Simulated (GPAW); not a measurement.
**Cost against accuracy in the optics of NaF (Villiaumite)**

How far do the settings move the optical read-outs of NaF (Villiaumite)?

Program: GPAW 26.7.0. Level of theory: DFT, LDA, plane-wave PAW (GPAW data sets), scalar-relativistic, RPA, optical limit. Results are calculated unless marked as measured.

Most raw output is cut from this account.

### 1. Set-up

The structure is cubic, space group Fm-3m (No. 225). The conventional cell has a = 4.640 Å, b = 4.640 Å, c = 4.640 Å, α = 90.00°, β = 90.00°, γ = 90.00°. Nearest to Na lie 6 F at 2.32 Å. Nearest to F lie 6 Na at 2.32 Å. Farther neighbours and most contacts between anions are not listed.

As a file:

```cif
data_structure
_symmetry_space_group_name_H-M 'P 1'
_symmetry_Int_Tables_number 1
_cell_length_a 3.2810
_cell_length_b 3.2810
_cell_length_c 3.2810
_cell_angle_alpha 60.000
_cell_angle_beta 60.000
_cell_angle_gamma 60.000
_cell_volume 24.97
loop_
_atom_site_label
_atom_site_type_symbol
_atom_site_fract_x
_atom_site_fract_y
_atom_site_fract_z
_atom_site_occupancy
Na1 Na 0.00000 0.00000 0.00000 1
F2 F 0.50000 0.50000 0.50000 1
```

### 2. Ground state

The self-consistent density comes first; it also tells whether there is a gap, which decides the occupations and the need for a Drude term.

This step: DFT, LDA, plane-wave PAW (GPAW data sets), scalar-relativistic, ground state (GPAW 26.7.0).

gs.py reads:

```python
from ase import Atoms
from ase.dft.bandgap import bandgap
from gpaw import GPAW, PW, FermiDirac

atoms = Atoms(['Na', 'F'],
              cell=[[0.000000000000, 2.320000000000, 2.320000000000],
                    [2.320000000000, 0.000000000000, 2.320000000000],
                    [2.320000000000, 2.320000000000, 0.000000000000]],
              scaled_positions=[[0.000000000000, 0.000000000000, 0.000000000000],
                                [0.500000000000, 0.500000000000, 0.500000000000]],
              pbc=[True, True, True])
atoms.calc = GPAW(mode=PW(400), xc='LDA', kpts={'size': (8, 8, 8), 'gamma': True},
                  occupations=FermiDirac(0.05), maxiter=150, txt='gs.txt')
print('energy (eV)', atoms.get_potential_energy())
print('Fermi level (eV)', atoms.calc.get_fermi_level())
print('valence electrons', atoms.calc.get_number_of_electrons())
print('gap (eV)', bandgap(atoms.calc, output=None)[0])
print('direct gap (eV)', bandgap(atoms.calc, direct=True, output=None)[0])
atoms.calc.write('gs.gpw')
```

Started as:

```console
$ OMP_NUM_THREADS=1 python gs.py
```

Run time: 3.1 s. Hardware: 1 thread of Arm Neoverse V2, shared host; peak memory 0.12 GiB.

Read-outs, printed or worked out from the files:

* energy: -8.154 eV
* Fermi energy: -0.2043 eV
* gap on the k-mesh: 5.912 eV
* direct gap on the mesh: 5.912 eV
* electrons: 14

There is a gap, 5.91 eV on this mesh (points off the mesh can give less), so no carriers' term is needed.

### 3. Bands for the response

The response needs many more empty bands than the density does.

This step: DFT, LDA, plane-wave PAW (GPAW data sets), scalar-relativistic, bands at fixed density (GPAW 26.7.0).

nscf.py reads:

```python
from ase.dft.bandgap import bandgap
from gpaw import GPAW, FermiDirac

calc = GPAW('gs.gpw').fixed_density(kpts={'size': (16, 16, 16), 'gamma': True}, nbands=28, convergence={'bands': 22},
                                    occupations=FermiDirac(0.001), txt='nscf.txt')
print('gap (eV)', bandgap(calc, output=None)[0])
print('direct gap (eV)', bandgap(calc, direct=True, output=None)[0])
print('top band over the Fermi level (eV)', min(calc.get_eigenvalues(kpt=k)[21] for k in range(len(calc.get_ibz_k_points()))) - calc.get_fermi_level())
calc.write('full.gpw', mode='all')
```

Started as:

```console
$ OMP_NUM_THREADS=1 python nscf.py
```

Wall time 21 s (1 thread); peak memory 0.17 GiB.

### 4. Dielectric function, RPA

Transitions between filled and empty bands, summed over the zone, give the optical response, so mesh, band count and broadening shape it.

The induced potential is part of this response.

This step: DFT, LDA, plane-wave PAW (GPAW data sets), scalar-relativistic, RPA, optical limit (GPAW 26.7.0).

df.py reads:

```python
from gpaw.response.df import DielectricFunction

df = DielectricFunction('full.gpw', frequencies={'type': 'nonlinear', 'domega0': 0.03, 'omega2': 8},
                        ecut=50,
                        eta=0.1,
                        nbands=22,
                        txt='df.txt')
for direction in ['x']:
    df.get_dielectric_function(xc='RPA', direction=direction, filename=f'df_{direction}.csv')
```

Started as:

```console
$ OMP_NUM_THREADS=1 python df.py
```

Elapsed: 4.9 s, on 1 thread; peak memory 0.2 GiB.

Numbers from this step:

* electronic dielectric constant ε∞, mean over x, y and z (by symmetry where fewer were run): 1.824
* main peak of Im epsilon, first axis: 13.47 eV
* centre of weight of the strongest loss peak in the window: 20.75 eV

The Im ε, E ∥ x has structure finer than the step of the table below, so its rows give means over 1 eV, whole bins alone (the curve runs from 0 to 25.0 eV). Peaks (eV: height): 7.5: 0.837, 9.2: 0.920, 9.9: 1.01, 10.6: 1.22, 13.5: 1.78, 20.1: 1.21.

Values under the direct gap are tails of Lorentzian lines. The Im ε, E ∥ x by photon energy; means over each step:

photon energy (eV), Im ε, E ∥ x and a bar:
```
        1       0.00 
        2       0.00 
        3       0.00 
        4       0.01 
        5       0.02 
        6       0.23 #####
        7       0.58 #############
        8       0.73 #################
        9       0.77 ##################
       10       0.88 ####################
       11       0.99 #######################
       12       0.71 ################
       13       0.98 ######################
       14       1.31 ##############################
       15       0.78 ##################
       16       0.73 #################
       17       0.64 ###############
       18       0.61 ##############
       19       0.86 ####################
       20       1.01 #######################
       21       0.51 ############
       22       0.44 ##########
       23       0.42 ##########
       24       0.41 #########
```

### 5. Local-field cutoff, 130 eV

Local fields come from the short-wavelength part of the response; the cutoff sets how many plane waves describe it.

Edit df.py of step 4 so:

```diff
@@ -3,3 +3,3 @@
 df = DielectricFunction('full.gpw', frequencies={'type': 'nonlinear', 'domega0': 0.03, 'omega2': 8},
-                        ecut=50,
+                        ecut=130,
                         eta=0.1,
```

Started as:

```console
$ OMP_NUM_THREADS=1 python df.py
```

Wall time 6 s (1 thread); peak memory 0.29 GiB.

This step gave:

```
electronic dielectric constant ε∞, mean over x, y and z (by symmetry where fewer were run) : 1.817
main peak of Im epsilon, first axis                                                        : 13.48 eV
centre of weight of the strongest loss peak in the window                                  : 20.74 eV
```

The Im ε has structure finer than the step of the table below, so its rows give means over 0.5 eV, whole bins alone (the curve runs from 0 to 25.0 eV). Peaks (eV: height): base run 7.50: 0.837, 9.15: 0.920, 9.89: 1.01, 10.59: 1.22, 13.51: 1.78, 20.06: 1.21; local-field cutoff, 130 eV 7.55: 0.780, 9.15: 0.903, 9.89: 1.01, 10.59: 1.25, 13.51: 1.78, 20.06: 1.20.

The runs together. The Im ε by photon energy; means over each step:

```csv
photon energy (eV),base run,"local-field cutoff, 130 eV"
0.5,6.1e-4,5.9e-4
1.0,0.00124,0.00120
1.5,0.00192,0.00186
2.0,0.00269,0.00261
2.5,0.00360,0.00348
3.0,0.00472,0.00456
3.5,0.00619,0.00596
4.0,0.00826,0.00791
4.5,0.0115,0.0110
5.0,0.0177,0.0167
5.5,0.0366,0.0342
6.0,0.220,0.202
6.5,0.461,0.422
7.0,0.606,0.560
7.5,0.685,0.636
8.0,0.693,0.647
8.5,0.742,0.710
9.0,0.818,0.789
9.5,0.770,0.752
10.0,0.885,0.886
10.5,1.04,1.06
11.0,0.992,1.06
11.5,0.841,0.919
12.0,0.687,0.743
12.5,0.624,0.655
13.0,0.851,0.862
13.5,1.65,1.64
14.0,1.28,1.29
14.5,0.927,0.937
15.0,0.781,0.786
15.5,0.719,0.715
16.0,0.729,0.718
16.5,0.685,0.672
17.0,0.642,0.630
17.5,0.599,0.591
18.0,0.618,0.611
18.5,0.682,0.677
19.0,0.899,0.892
19.5,0.979,0.972
20.0,1.11,1.10
20.5,0.702,0.699
21.0,0.488,0.483
21.5,0.473,0.468
22.0,0.460,0.455
22.5,0.392,0.386
23.0,0.416,0.406
23.5,0.457,0.446
24.0,0.413,0.407
24.5,0.316,0.314
```

ε∞ stays at 1.82, the main peak stays at 13.5 eV and the centre of weight of the strongest loss peak stays at 20.7 eV, at about the same cost with the bands' step included (this step alone took 6 s, against 4.9 s).

### 6. Tetrahedron sum

Tetrahedron integration interpolates energies linearly between mesh points.

Edit df.py of step 5 so:

```diff
@@ -3,5 +3,6 @@
 df = DielectricFunction('full.gpw', frequencies={'type': 'nonlinear', 'domega0': 0.03, 'omega2': 8},
-                        ecut=130,
+                        ecut=50,
                         eta=0.1,
                         nbands=22,
+                        integrationmode='tetrahedron integration',
                         txt='df.txt')
```

Started as:

```console
$ OMP_NUM_THREADS=1 python df.py
```

It took 6.6 s on 1 thread; peak memory 0.21 GiB.

Numbers from this step:

* electronic dielectric constant ε∞, mean over x, y and z (by symmetry where fewer were run): 1.822

The tetrahedron sum gives smoother curves; where it departs from the point sum, at least one of the two isn't converged on this mesh.

The Im ε has structure finer than the step of the table below, so its rows give means over 0.5 eV, whole bins alone (the curve runs from 0 to 25.0 eV). Peaks (eV: height): base run 7.50: 0.837, 9.15: 0.920, 9.89: 1.01, 10.59: 1.22, 13.51: 1.78, 20.06: 1.21; tetrahedron sum 10.74: 1.09, 13.51: 1.77, 19.94: 1.19.

The runs together. The Im ε by photon energy; means over each step:

```csv
photon energy (eV),base run,tetrahedron sum
0.5,6.1e-4,6.0e-4
1.0,0.00124,0.00122
1.5,0.00192,0.00189
2.0,0.00269,0.00265
2.5,0.00360,0.00354
3.0,0.00472,0.00463
3.5,0.00619,0.00605
4.0,0.00826,0.00803
4.5,0.0115,0.0111
5.0,0.0177,0.0167
5.5,0.0366,0.0320
6.0,0.220,0.180
6.5,0.461,0.458
7.0,0.606,0.590
7.5,0.685,0.665
8.0,0.693,0.715
8.5,0.742,0.755
9.0,0.818,0.785
9.5,0.770,0.821
10.0,0.885,0.882
10.5,1.04,1.01
11.0,0.992,1.02
11.5,0.841,0.856
12.0,0.687,0.714
12.5,0.624,0.634
13.0,0.851,0.842
13.5,1.65,1.62
14.0,1.28,1.26
14.5,0.927,0.918
15.0,0.781,0.763
15.5,0.719,0.731
16.0,0.729,0.742
16.5,0.685,0.692
17.0,0.642,0.635
17.5,0.599,0.611
18.0,0.618,0.606
18.5,0.682,0.693
19.0,0.899,0.893
19.5,0.979,1.01
20.0,1.11,1.11
20.5,0.702,0.661
21.0,0.488,0.483
21.5,0.473,0.487
22.0,0.460,0.475
22.5,0.392,0.372
23.0,0.416,0.403
23.5,0.457,0.455
24.0,0.413,0.420
24.5,0.316,0.338
```

ε∞ stays at 1.82, the main peak stays at 13.5 eV and the centre of weight of the strongest loss peak stays at 20.7 eV, at about the same cost with the bands' step included (this step alone took 6.6 s, against 4.9 s).

### 7. One more variant

In this try the input is made faulty on purpose, to show what that does.

df.py reads:

```python
from gpaw.response.df import DielectricFunction

df = DielectricFunction('full.gpw', frequencies={'type': 'nonlinear', 'domega0': 0.03, 'omega2': 8},
                        ecut=1,
                        eta=0.1,
                        nbands=22,
                        txt='df.txt')
for direction in ['x']:
    df.get_dielectric_function(xc='RPA', direction=direction, filename=f'df_{direction}.csv')
```

Started as:

```console
$ OMP_NUM_THREADS=1 python df.py
```

It took 5.9 s on 1 thread; peak memory 0.2 GiB.

The run finished. A setting was moved off its sound value on purpose, so it serves as a test and not as the result.

The fault put into the input: a local-field cutoff so low that hardly any G vector is left.

The base run's input doesn't have this fault.

ε∞ goes from 1.82 to 1.89, the main peak goes from 13.5 to 13.4 eV and the centre of weight of the strongest loss peak goes from 20.7 to 20.6 eV, at about the same cost with the bands' step included (this step alone took 5.9 s, against 4.9 s).

The Im ε has structure finer than the step of the table below, so its rows give means over 0.5 eV, whole bins alone (the curve runs from 0 to 25.0 eV). Peaks (eV: height): sound run 7.50: 0.837, 9.15: 0.920, 9.89: 1.01, 10.59: 1.22, 13.51: 1.78, 20.06: 1.21; this run 7.50: 0.859, 10.59: 1.35, 13.43: 2.29, 19.94: 1.23.

The runs together. Table of Im ε by photon energy; means over each step:

```csv
photon energy (eV),sound run,this run
0.5,6.1e-4,6.5e-4
1.0,0.00124,0.00133
1.5,0.00192,0.00206
2.0,0.00269,0.00288
2.5,0.00360,0.00384
3.0,0.00472,0.00503
3.5,0.00619,0.00657
4.0,0.00826,0.00874
4.5,0.0115,0.0121
5.0,0.0177,0.0184
5.5,0.0366,0.0377
6.0,0.220,0.223
6.5,0.461,0.467
7.0,0.606,0.617
7.5,0.685,0.702
8.0,0.693,0.716
8.5,0.742,0.773
9.0,0.818,0.861
9.5,0.770,0.822
10.0,0.885,0.957
10.5,1.04,1.14
11.0,0.992,1.10
11.5,0.841,0.945
12.0,0.687,0.795
12.5,0.624,0.761
13.0,0.851,1.16
13.5,1.65,2.03
14.0,1.28,1.37
14.5,0.927,0.997
15.0,0.781,0.873
15.5,0.719,0.841
16.0,0.729,0.863
16.5,0.685,0.806
17.0,0.642,0.762
17.5,0.599,0.719
18.0,0.618,0.761
18.5,0.682,0.889
19.0,0.899,1.12
19.5,0.979,1.16
20.0,1.11,1.10
20.5,0.702,0.623
21.0,0.488,0.475
21.5,0.473,0.473
22.0,0.460,0.464
22.5,0.392,0.399
23.0,0.416,0.436
23.5,0.457,0.451
24.0,0.413,0.393
24.5,0.316,0.293
```

### 8. Broadening, 0.3 eV

The broadening is typed; it stands in for lifetimes and for the finite mesh, and it sets peak heights.

Edit df.py of step 7 so:

```diff
@@ -3,4 +3,4 @@
 df = DielectricFunction('full.gpw', frequencies={'type': 'nonlinear', 'domega0': 0.03, 'omega2': 8},
-                        ecut=1,
-                        eta=0.1,
+                        ecut=50,
+                        eta=0.3,
                         nbands=22,
```

Started as:

```console
$ OMP_NUM_THREADS=1 python df.py
```

Run time: 4.9 s. Hardware: 1 thread; peak memory 0.2 GiB.

Read-outs, printed or worked out from the files:

| Item | Value |
| --- | --- |
| electronic dielectric constant ε∞, mean over x, y and z (by symmetry where fewer were run) | 1.824 |
| main peak of Im epsilon, first axis | 13.57 eV |

The Im ε has structure finer than the step of the table below, so its rows give means over 1 eV, whole bins alone (the curve runs from 0 to 25.0 eV). Peaks (eV: height): base run 7.5: 0.837, 9.2: 0.920, 9.9: 1.01, 10.6: 1.22, 13.5: 1.78, 20.1: 1.21; broadening, 0.3 eV 10.7: 0.980, 13.6: 1.39, 19.9: 0.983.

The runs together. Im ε against photon energy; means over each step:

```csv
photon energy (eV),base run,"broadening, 0.3 eV"
1,0.00125,0.00373
2,0.00271,0.00811
3,0.00476,0.0142
4,0.00840,0.0250
5,0.0188,0.0545
6,0.232,0.251
7,0.581,0.552
8,0.726,0.687
9,0.768,0.760
10,0.881,0.863
11,0.995,0.927
12,0.709,0.743
13,0.979,0.967
14,1.31,1.19
15,0.780,0.807
16,0.728,0.721
17,0.637,0.649
18,0.614,0.643
19,0.865,0.831
20,1.01,0.908
21,0.514,0.555
22,0.445,0.457
23,0.420,0.425
24,0.409,0.400
```

ε∞ stays at 1.82 and the main peak goes from 13.5 to 13.6 eV, at about the same cost with the bands' step included (this step alone took 4.9 s, against 4.9 s).

### 9. The ladder

Missteps, static runs and runs along another axis are left out of this table.

Times include the step that made the bands; memory is that of the last step alone.

Times are for 1 thread of Arm Neoverse V2, shared host. The runs compared:

```csv
no.,run,"electronic dielectric constant ε∞, mean over x, y and z (by symmetry where fewer were run)","main peak of Im epsilon, first axis (eV)",time,memory (GiB)
1,"dielectric function, RPA",1.824,13.47,26 s,0.2
2,"local-field cutoff, 130 eV",1.817,13.48,27 s,0.29
3,tetrahedron sum,1.822,13.48,28 s,0.21
4,"broadening, 0.3 eV",1.824,13.57,26 s,0.2
```

### 10. Outcome

```
electronic dielectric constant ε∞, mean over x, y and z (by symmetry where fewer were run) (RPA) : 1.82
main peak of Im epsilon, first axis                                                              : 13.5 eV
centre of weight of the strongest loss peak in the window, first axis                            : 20.7 eV
```

In words: ε∞ changes by under 1 % in “local-field cutoff, 130 eV”, “tetrahedron sum” and “broadening, 0.3 eV”. On the mesh the gap is 5.91 eV and the least direct gap 5.91 eV. Excitons and phonon-assisted transitions are missing; LDA gaps are as a rule too small, which pulls the onset down and ε∞ up. The sum runs over mesh points, so small or evenly spaced maxima can still be ripples of the mesh. In this version of GPAW the matrix elements of the optical limit are incomplete, which can lower ε − 1 by up to a tenth where first-row anions or d states rule, and shift it by more in d metals.

[Machine, clock and banner lines and Python warnings are left out of the logs.]

[Logs are printed without paths, hosts, clocks, repeated set-up lines and the standing remarks that a program may print on its own settings, such as how far it seeks lower states.]

[Hosts, paths, dates, database ids (printed as entryN), source tags and the programs' standing remarks are cut or masked in the printed files.]
